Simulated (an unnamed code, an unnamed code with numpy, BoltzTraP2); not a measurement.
Records of electronic-structure calculations.

```json
{"subject": "What limits the mobility in RbO", "lattice_ang": [[-2.0309, 2.9054, 3.4159], [2.0309, -2.9054, 3.4159], [2.0309, 2.9054, -3.4159]], "atoms": [["Rb", 0.7461, 0.7461, 0.0], ["Rb", 0.2539, 0.2539, 0.0], ["O", 0.6265, 0.0, 0.6265], ["O", 0.3735, 0.0, 0.3735]], "method": "DFT LDA, scalar-relativistic, plane waves, PAW", "program": "unnamed code and the unnamed code with numpy post-processing", "settings_of_one_run": "cutoff 420 eV, 8×8×8 k-mesh, fixed occupations", "cost": "3 runs, 5.1 min in all on 2 threads of Arm Neoverse V2, shared host (the runs of this entry)", "notes": "The database entry behind the starting cell has ideal inner coordinates that were not refined. The continuum model cannot tell whether a carrier traps itself on a few atoms, as holes do in many halides and oxides. Two models stand side by side: the polaron model dresses the carrier and counts polar modes alone, while the relaxation-time model keeps the bare mass and adds acoustic and impurity scattering, so their mobilities need not agree. Hellwarth’s formula also reads low where kT is well under the phonon energy, by about 3kT/2ħω. These are closed-form models on parabolic, isotropic bands, good for trends. They leave out intervalley, optical deformation and piezoelectric scattering, so where polar coupling is weak the mobilities can be several times too high, for holes up to ten times. Semilocal functionals usually give gaps that are too small, and light masses that are too light along with them. Spin–orbit coupling is left out, which can shift and split bands of the heavier elements.", "results": {"electron_polaron": "α = 2.65, binding 103 meV, Hellwarth mobility (polar modes) 12.7 cm²/Vs at 300 K", "hole_polaron": "α = 4.79, binding 195 meV, Hellwarth mobility (polar modes) 1.2 cm²/Vs at 300 K", "electron_mobility_model_300_k_1e17_cm_minus3": "26.1 cm²/Vs"}}
```

[Launcher and loader lines and one remark on files are left out of these logs.]

[Logs are printed without paths, hosts, clocks, repeated set-up lines and the standing remarks that a program may print on its own settings, such as how far it seeks lower states.]

[Hosts, paths, dates, database ids (printed as entryN), source tags and the programs' standing remarks are cut or masked in the printed files.]
